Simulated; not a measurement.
**Formation energy and levels of the substitutional impurity C_Si in Si3N4 (P6_3/m)**

Charge states of C_Si in Si3N4 (P6_3/m), set against the band edges. Model: a cell of 126 host atoms with 1 Si taken out and 1 C put in.

Method: place-levels on PBEsol runs: charge-transition levels and formation energies with image-charge correction and potential alignment at the atomic sites; PAW set soft_1.

### 1. The starting structure

The cell holds 126 atoms: 53 Si, 72 N and 1 C. Cell: a = 13.206 Å, b = 13.206 Å, c = 8.731 Å, α = 90.0°, β = 90.0°, γ = 120.0°. It derives from Si3N4 (space group P6_3/m). Nearest the centre at fractional (0.353, 0.473, 0.583): C44 at 0.00 Å, N62 at 1.73 Å, N113 at 1.74 Å, N71 at 1.74 Å, N67 at 1.74 Å, Si86 at 2.91 Å, Si2 at 2.91 Å, Si56 at 3.00 Å.

Known beforehand: the electronic dielectric constant, (4.29, 4.29, 4.37), and the static one, (8.29, 8.29, 8.25), from a response run on this crystal (DFPT, PBEsol) at that run's own cell.

The cell's shortest repeat is 8.7 Å.

### 2. What was run first

Levels follow from differences of total energies between charge states, each relaxed by itself.

Random displacements of about 0.05 Å break the site symmetry at the start, so that the relaxation can reach a distorted minimum if there is one. Forces are taken at one point at (¼, ¼, ¼). The cell holds 1 electron more than the neutral one, with a uniform background that keeps it neutral on the whole. The electron count is odd, so at least one spin is unpaired; this run locks the moment at 1 μB.

The sampling was tested on the host first: at the k-points planned (1x1x1 shifted 0.25 0.25 0.25) its energy lies 0.000 eV an atom from the dense-mesh value, under the bound of 0.02 eV set for this test; that bounds the host's error, not the defect's.

One state's input; the others differ in charge, spin, start and seed, and in occupations where the table says so.

Input file qm1_M1.relax/input.yaml:

```yaml
crystal:
  lattice:
    - [11.43668588, 6.60297367, 0.0]
    - [-11.43668588, 6.60297367, 0.0]
    - [0.0, 0.0, 2.91025578]
  atoms:
    - { symbol: Si, position: [0.01950046, 0.80655545, 0.75] }
    - { symbol: Si, position: [0.3528338, 0.47322211, 0.75] }
    - { symbol: Si, position: [0.68616713, 0.13988878, 0.75] }
    - { symbol: Si, position: [0.21294502, 0.01950046, 0.25] }
    - { symbol: Si, position: [0.54627835, 0.68616713, 0.25] }
    - { symbol: Si, position: [0.87961168, 0.3528338, 0.25] }
    - { symbol: Si, position: [0.13988878, 0.45372165, 0.25] }
    - { symbol: Si, position: [0.47322211, 0.12038832, 0.25] }
    - { symbol: Si, position: [0.80655545, 0.78705498, 0.25] }
    - { symbol: Si, position: [0.19344455, 0.21294502, 0.75] }
    - { symbol: Si, position: [0.52677789, 0.87961168, 0.75] }
    - { symbol: Si, position: [0.86011122, 0.54627835, 0.75] }
    - { symbol: Si, position: [0.12038832, 0.6471662, 0.75] }
    - { symbol: Si, position: [0.45372165, 0.31383287, 0.75] }
    - { symbol: Si, position: [0.78705498, 0.98049954, 0.75] }
    - { symbol: Si, position: [0.31383287, 0.86011122, 0.25] }
    - { symbol: Si, position: [0.6471662, 0.52677789, 0.25] }
    - { symbol: Si, position: [0.98049954, 0.19344455, 0.25] }
    - { symbol: "N", position: [0.0, 0.66666667, 0.75] }
    - { symbol: "N", position: [0.33333333, 0.33333333, 0.75] }
    - { symbol: "N", position: [0.66666667, 0.0, 0.75] }
    - { symbol: "N", position: [0.0, 0.33333333, 0.25] }
    - { symbol: "N", position: [0.33333333, 0.0, 0.25] }
    - { symbol: "N", position: [0.66666667, 0.66666667, 0.25] }
    - { symbol: "N", position: [0.21345843, 0.45653274, 0.75] }
    - { symbol: "N", position: [0.54679176, 0.12319941, 0.75] }
    - { symbol: "N", position: [0.8801251, 0.78986608, 0.75] }
    - { symbol: "N", position: [0.09025902, 0.8801251, 0.25] }
    - { symbol: "N", position: [0.42359235, 0.54679176, 0.25] }
    - { symbol: "N", position: [0.75692569, 0.21345843, 0.25] }
    - { symbol: "N", position: [0.12319941, 0.57640765, 0.25] }
    - { symbol: "N", position: [0.45653274, 0.24307431, 0.25] }
    - { symbol: "N", position: [0.78986608, 0.90974098, 0.25] }
    - { symbol: "N", position: [0.21013392, 0.09025902, 0.75] }
    - { symbol: "N", position: [0.54346726, 0.75692569, 0.75] }
    - { symbol: "N", position: [0.87680059, 0.42359235, 0.75] }
    - { symbol: "N", position: [0.1198749, 0.21013392, 0.25] }
    - { symbol: "N", position: [0.45320824, 0.87680059, 0.25] }
    - { symbol: "N", position: [0.78654157, 0.54346726, 0.25] }
    - { symbol: "N", position: [0.24307431, 0.78654157, 0.75] }
    - { symbol: "N", position: [0.57640765, 0.45320824, 0.75] }
    - { symbol: "N", position: [0.90974098, 0.1198749, 0.75] }
  supercell: [1, 1, 3]
  defects: [{ substitution: { at: 43, symbol: C } }]
total_charge: -1
basis:
  ecutwfc: 420
  xc_grid: 2
hamiltonian:
  xc: pbesol
  pseudopotentials: { kind: paw, paw: { folder: soft_1 }, xc_functional: pbe }
kpoints:
  mp_grid: { grid: [1, 1, 1], shift: [0.25, 0.25, 0.25] }
magnetization:
  spin_polarized: true
  initial_magnetization: 1
  spin_locking: { lock_magnetization: hard }
scf:
  occupations: { method: fixed }
  max_iter: 80
output:
  forces: true
  charged_corrections: { epsilon: [4.29, 4.29, 4.37], static_epsilon: [8.29, 8.29, 8.25] }
relax:
  f_tol: 0.02
  max_steps: 80
  random_displacement: { amplitude: 0.05, seed: 344 }
checkpoint:
  write: "../qm1_M1.relax.run"
  compress: false
  write_wavefunctions: true
  write_every: 100000
```

Run with:

```sh
$ dft run input.yaml --threads 8 --pin off --max-ram 22609MiB --backend cpu --events-out ev --progress --plain --runs-dir out
```

The relaxed structure is kept and the sampling changed to a 2×2×2 shifted mesh.

The run of this state that the levels use, under PBEsol:

Input file qm1_M1.point/input.yaml:

```yaml
crystal:
  checkpoint: "../qm1_M1.relax.run"
  host: checkpoint
total_charge: -1
basis:
  ecutwfc: 420
  xc_grid: 2
hamiltonian:
  xc: pbesol
  pseudopotentials: { kind: paw, paw: { folder: soft_1 }, xc_functional: pbe }
kpoints:
  mp_grid: { grid: [2, 2, 2], shift: [0.5, 0.5, 0.5] }
magnetization:
  spin_polarized: true
  initial_magnetization: 1
  spin_locking: { lock_magnetization: hard }
scf:
  occupations: { method: fermi_dirac, width: 0.01 }
  max_iter: 80
output:
  forces: true
  eigenvalues: true
  charged_corrections:
    epsilon: [4.29, 4.29, 4.37]
    static_epsilon: [8.29, 8.29, 8.25]
    defect_position: [0.352834, 0.473222, 0.583333]
  eigenstates: { localisation: true }
  populations: true
  efg: {}
  band_densities: [{ bands: [v1, v1] }, { bands: [c1, c1] }]
  write_density: true
  write_potential: true
  volumetric_format: npy
checkpoint:
  read: "../qm1_M1.relax.run"
  write: "../qm1_M1.point.run"
  compress: false
  write_wavefunctions: false
  write_every: 100000
```

Relaxations under PBEsol at one point at (¼, ¼, ¼); times on 8 threads of Arm Neoverse V2, shared host:

| charge | moment (μB) | occupations | outcome | steps | largest displacement against the far atoms (Å) | time |
| --- | --- | --- | --- | --- | --- | --- |
| −1 | 1 | fixed | converged | 17 | 0.37 | 8.4 min |
| 0 | 0 | fixed | converged | 7 | 0.22 | 1.9 min |
| +1 | 1 | fixed | converged | 6 | 0.23 | 4.3 min |

Single points under PBEsol at a 2×2×2 shifted mesh; times on 8 threads of Arm Neoverse V2, shared host:

| charge | moment (μB) | occupations | outcome | time |
| --- | --- | --- | --- | --- |
| −1 | 1 | fermi-dirac | converged | 4.9 min |
| 0 | 0 | fermi-dirac | converged | 2 min |
| +1 | 1 | fermi-dirac | converged | 5.7 min |

Distances (Å) from C44 to the nearest atoms after relaxation with PBEsol:

| charge | moment (μB) | 1. | 2. | 3. | 4. | 5. | 6. |
| --- | --- | --- | --- | --- | --- | --- | --- |
| −1 | 1 | N 1.48 | N 1.50 | N 1.53 | N 1.54 | Si 2.77 | Si 2.85 |
| 0 | 0 | N 1.51 | N 1.53 | N 1.54 | N 1.54 | Si 2.86 | Si 2.86 |
| +1 | 1 | N 1.52 | N 1.53 | N 1.53 | N 1.54 | Si 2.86 | Si 2.86 |

### 3. place-levels, PBEsol

A charged cell interacts with its images and the background, and its potential has another zero than the host's. place-levels removes the first by a point-charge model, screened by the static dielectric constant since the ions have relaxed around the charge, and the second by comparing potentials at atoms far from the defect.

The host is a run of the defect-free crystal in the same cutoffs, grids and k-points, so that basis and sampling errors cancel in part in the differences. Its band edges come from a run of the primitive cell that searches the zone for them. The host is run in a cell of 42 atoms on a matching mesh. Chemical potentials are energies per atom of Si (diamond) and C (diamond), run with the same functional and cutoff. Carbon is taken as diamond, which semilocal functionals can put about 0.1 eV an atom over graphite.

Input file levels.point.yaml:

```yaml
host:
  run: host.point.run
  levels_from: { run: edges.point.run }
states: [qm1_M1.point.run, q0.point.run, qp1_M1.point.run]
geometry_from:
  qm1_M1.point.run: qm1_M1.relax.run
  q0.point.run: q0.relax.run
  qp1_M1.point.run: qp1_M1.relax.run
  host.point.run: host.relax.run
chemical_potentials:
  Si:
    energy: -621.49341
    dataset: <sha256 of the dataset>
  C:
    energy: -246.668769
    dataset: "<sha256 of the dataset>"
epsilon: [4.29, 4.29, 4.37]
static_epsilon: [8.29, 8.29, 8.25]
vertical:
  - { from: qm1_M1.point.run, to: qm1_M1.point_neutral.run }
  - { from: qp1_M1.point.run, to: qp1_M1.point_neutral.run }
```

Run with:

```sh
$ dft place-levels levels.point.yaml -- --threads 8 --pin off --max-ram 22609MiB
```

Numbers of over 12 decimals in the logs are rounded to 6 here.

Log:

```text
[... repeated set-up lines and file paths are left out, and long positions are rounded to six places ...]
(+1/0) 0.000 eV above the valence edge (-0.231 eV without the band-filling correction), 4.186 eV under the conduction edge
(0/-1) 3.778 eV above the valence edge, 0.409 eV under the conduction edge
formation energy of charge +1: +5.345 eV with the Fermi level at the valence edge
formation energy of charge 0: +5.345 eV with the Fermi level at the valence edge
formation energy of charge -1: +9.123 eV with the Fermi level at the valence edge
vertical -1 to 0: no energy, since no alignment is typed
  the change from vertical[0].from (qm1_M1.point.run) to vertical[0].to (qm1_M1.point_neutral.run): by its potential at epsilon [4.29, 4.29, 4.37] it stands at 0.462 0.567 0.880, with an rms radius of about 2.1 Å (1.1 1.1 1.4 Å across the planes of the cell's [...]
vertical +1 to 0: no energy, since no alignment is typed
  the change from vertical[1].from (qp1_M1.point.run) to vertical[1].to (qp1_M1.point_neutral.run): by its potential at epsilon [4.29, 4.29, 4.37] it stands at 0.389 0.408 0.585, with an rms radius of about 6.5 Å (3.9 4.1 3.3 Å across the planes of the cell's [...]
  edges by pbesol of host.levels_from (edges.point.run), its mesh sampled to repeats of 26.19 Å (the valence edge +0.130 eV and the conduction edge -0.336 eV from those of the host's own run), gap 4.186 eV; the host is sampled to repeats of 26.41 Å
  the defect's cells are sampled to repeats of 26.41 Å, like sampling
  charge +1: -60592.1102 eV with its correction of +0.061 eV, at epsilon [8.29, 8.29, 8.25], aligned at sites: -0.1574 eV, mean over 89 atomic sites at or beyond 4.37 Å from the defect at [0.3528, 0.4732, 0.5833], with +0.000000 for the charge's moments and [...]
  states[2] (qp1_M1.point.run): levels filled in part (TS 0.002 eV): its energy is of no whole electron's
  charge 0: +0.000 eV for its dipole among its images, +0.000 omitted
  charge -1: -60572.3196 eV with its correction of +0.234 eV, at epsilon [8.29, 8.29, 8.25], aligned at sites: -0.0157 eV, mean over 89 atomic sites at or beyond 4.37 Å from the defect at [0.3528, 0.4732, 0.5833], with +0.024974 for the charge's moments and [...]
  of states[2] (qp1_M1.point.run): it parts from the run at its places by a charge that spreads by about 3.3 Å along one vector (1.5 Å or more is wide), by its potential at epsilon [4.29, 4.29, 4.37], taken for that of held ions (one typed too small widens [...]
  of states[0] (qm1_M1.point.run): stability_check_not_made
  of vertical[0].from (qm1_M1.point.run): stability_check_not_made
  vertical[1].from (qp1_M1.point.run): levels filled in part (TS 0.002 eV): its energy is of no whole electron's
  of vertical[1].from (qp1_M1.point.run): its moments are held at its close (magnetization.spin_locking), by a field of 0.009 eV a Bohr magneton, and its energy and levels are of the state that this holds: a run that lets them go can end lower; [...]
```

Wall time 0.44 s (8 threads of Arm Neoverse V2, shared host).

Levels between the charges placed, in eV above the valence top:

|  | gap (eV) | (+1/0) | (0/−1) |
| --- | --- | --- | --- |
| PBEsol | 4.19 | 0.00 | 3.78 |

Corrections by state:

| charge | moment (μB) | image terms and alignment (eV) | band filling (eV) | ε used | over the lowest of its charge, as the program ranks them, band filling apart (eV) |
| --- | --- | --- | --- | --- | --- |
| +1 | 1.0 | 0.061 | -0.231 | principal values (8.25, 8.29, 8.29) | 0.000 |
| 0 | 0.0 | 0.000 | - | - | 0.000 |
| −1 | 1.0 | 0.234 | - | principal values (8.25, 8.29, 8.29) | 0.000 |

The charged structures listed were also run neutral, and place-levels reads from each pair, by the potential or the spins, how wide the charge is by which they differ; that can be the carrier of either run.

| charge | rms radius (Å) | spread where it is widest against the cell (Å) | wide from (Å) | reading |
| --- | --- | --- | --- | --- |
| +1 | 6.5 | 3.28 | 1.51 | wide |
| −1 | 2.1 | 1.44 | 1.51 | narrow |

The neutral runs of these pairs need not share the spin of the lowest neutral state, and very wide values only mean spread over the cell.

From the program's caveats on the states, each cut to its opening words:

- charge +1 (1 μB): it parts from the run at its places by a charge that spreads by about 3.3 Å along one vector (1.5 Å or more is wide), by its potential at epsilon [4.29, 4.29, [...]
- charge +1 (1 μB): a band-filling correction moves a carrier to the host's band edge, which changes its energy by -0.231 eV
- charge +1 (1 μB): its alignment with the host at atomic sites is doubtful: the mean over the far sites moves by +0.0511 eV from their farther parts to their nearer, more than [...]
- charge +1 (1 μB): its moments are held at its close (magnetization.spin_locking), by a field of 0.009 eV a Bohr magneton, and its energy and levels are of the state that this [...]
- charge −1 (1 μB): flagged: stability check not made

The host's formation energy from the elements is -1.218 eV per atom; it sets how far the chemical potentials can move.

Limit set by the element alone; other compounds of these elements are not counted. Chemical potentials from the elements' reference states: N 0.00 eV, Si -2.84 eV, C 0.00 eV. Formation energy by charge state (N-rich; gap 4.19 eV):

| charge | at valence top (eV) | at conduction bottom (eV) | correction included (eV) |
| --- | --- | --- | --- |
| +1 | 2.50 | 6.69 | -0.17 |
| 0 | 2.50 | 2.50 | 0.00 |
| −1 | 6.28 | 2.09 | 0.23 |

(Fermi level (eV), lowest formation energy (eV)): (0.00, 2.50), (0.38, 2.50), (0.76, 2.50), (1.14, 2.50), (1.52, 2.50), (1.90, 2.50), (2.28, 2.50), (2.67, 2.50), (3.05, 2.50), (3.43, 2.50), (3.81, 2.48), (4.19, 2.09)

Limit set by the element alone; other compounds of these elements are not counted. Chemical potentials from the elements' reference states: Si 0.00 eV, N -2.13 eV, C 0.00 eV. Formation energies (Si-rich), with the Fermi level at the valence top and at the conduction bottom (gap 4.19 eV):

| charge | at valence top (eV) | at conduction bottom (eV) | correction included (eV) |
| --- | --- | --- | --- |
| +1 | 5.34 | 9.53 | -0.17 |
| 0 | 5.34 | 5.34 | 0.00 |
| −1 | 9.12 | 4.94 | 0.23 |

| Fermi level (eV) | lowest formation energy (eV) |
| --- | --- |
| 0.00 | 5.34 |
| 0.38 | 5.34 |
| 0.76 | 5.34 |
| 1.14 | 5.34 |
| 1.52 | 5.34 |
| 1.90 | 5.34 |
| 2.28 | 5.34 |
| 2.67 | 5.34 |
| 3.05 | 5.34 |
| 3.43 | 5.34 |
| 3.81 | 5.32 |
| 4.19 | 4.94 |

### 4. Effect of the sampling

The relaxations' own energies give the levels at their sampling, for comparison.

Input file levels.relax_mesh.yaml:

```yaml
host:
  run: host.relax.run
  levels_from: { run: edges.relax.run }
states: [qm1_M1.relax.run, q0.relax.run, qp1_M1.relax.run]
chemical_potentials:
  Si:
    energy: -621.49341
    dataset: <sha256 of the dataset>
  C:
    energy: -246.668769
    dataset: "<sha256 of the dataset>"
```

Run with:

```sh
$ dft place-levels levels.relax_mesh.yaml -- --threads 8 --pin off --max-ram 22609MiB
```

Log:

```text
[...]
(0/-1) 3.777 eV above the valence edge, 0.409 eV under the conduction edge
formation energy of charge +1: +5.345 eV with the Fermi level at the valence edge
formation energy of charge 0: +5.345 eV with the Fermi level at the valence edge
formation energy of charge -1: +9.122 eV with the Fermi level at the valence edge
  edges by pbesol of host.levels_from (edges.relax.run), its mesh sampled to repeats of 26.19 Å (the valence edge +0.231 eV and the conduction edge -0.359 eV from those of the host's own run), gap 4.186 eV; the host is sampled to repeats of 15.83 Å
[... the lines on each state left out ...]
```

Elapsed: 0.15 s, on 8 threads.

Levels between neighbouring charges, in eV above the valence top:

|  | gap (eV) | (+1/0) | (0/−1) |
| --- | --- | --- | --- |
| one point at (¼, ¼, ¼) | 4.19 | 0.00 | 3.78 |
| a 2×2×2 shifted mesh | 4.19 | 0.00 | 3.78 |

Going from one point at (¼, ¼, ¼) to a 2×2×2 shifted mesh moves the levels that carry no band-filling term by up to 0.00 eV and formation energies against the elements by up to 0.00 eV; band-filling terms, which differ between samplings, are in these energies.

### 5. What came out

- gap of the host: 4.19 eV (PBEsol)
- level (plus 1/0): 0.00 eV above the valence top (-0.23 eV above the valence top without the band-filling term)
- level (0/minus 1): 3.78 eV above the valence top
- lowest of the charges placed, just above the valence top (0.02 eV): 0
- lowest of the charges placed, just below the conduction bottom (0.02 eV): −1
- lowest formation energy at mid-gap of the charges run, N-rich: 2.50 eV
- lowest formation energy at mid-gap of the charges run, Si-rich: 5.34 eV

In words: Of the charges placed (−1, 0 and +1), the lowest changes at 3.78 eV (0/−1) above the valence top, in a gap of 4.19 eV. Charges below −1 were not placed, so these runs say nothing of levels that involve them. States placed: +1 at 1 μB; 0 at 0 μB; −1 at 1 μB. Other spin states or structures, where not listed, weren't placed. The program finds carriers beyond a band edge of the host and adds a band-filling term at charge +1 (-0.23 eV); steps to such a charge show no bound level, and a defect level inside a band would be read the same way. C is taken at its element; compounds, which aren't counted here, bound the chemical potentials and would shift these formation energies. Going from one point at (¼, ¼, ¼) to a 2×2×2 shifted mesh moves the levels that carry no band-filling term by up to 0.00 eV and formation energies against the elements by up to 0.00 eV; band-filling terms, which differ between samplings, are in these energies. The program doubts the alignment of potentials for at least one state, a sign that the cell is small. What this leaves open: the images are only 8.7 Å apart; PBEsol makes the gap too small and tends to spread out bound carriers; where a gas molecule sets a chemical potential or the host's formation energy, its binding is uncorrected; force components of up to 0.19 eV/Å remain in a run at the final settings.

[Logs are printed without paths, hosts, clocks, repeated set-up lines and the standing remarks that a program may print on its own settings, such as how far it seeks lower states.]

[Hosts, paths, dates, database ids (printed as entryN), source tags and the programs' standing remarks are cut or masked in the printed files.]

[Where a table of states has a column of steps, it counts the stored structures, which are thinned; the runs took as many ionic steps or more.]

[A defect's name tells the site on which it was built; relaxed atoms can leave that site.]

[For some hosts the program warned that the k-mesh of the response run may be too coarse for force constants and the static dielectric constant; such warnings are not shown here.]
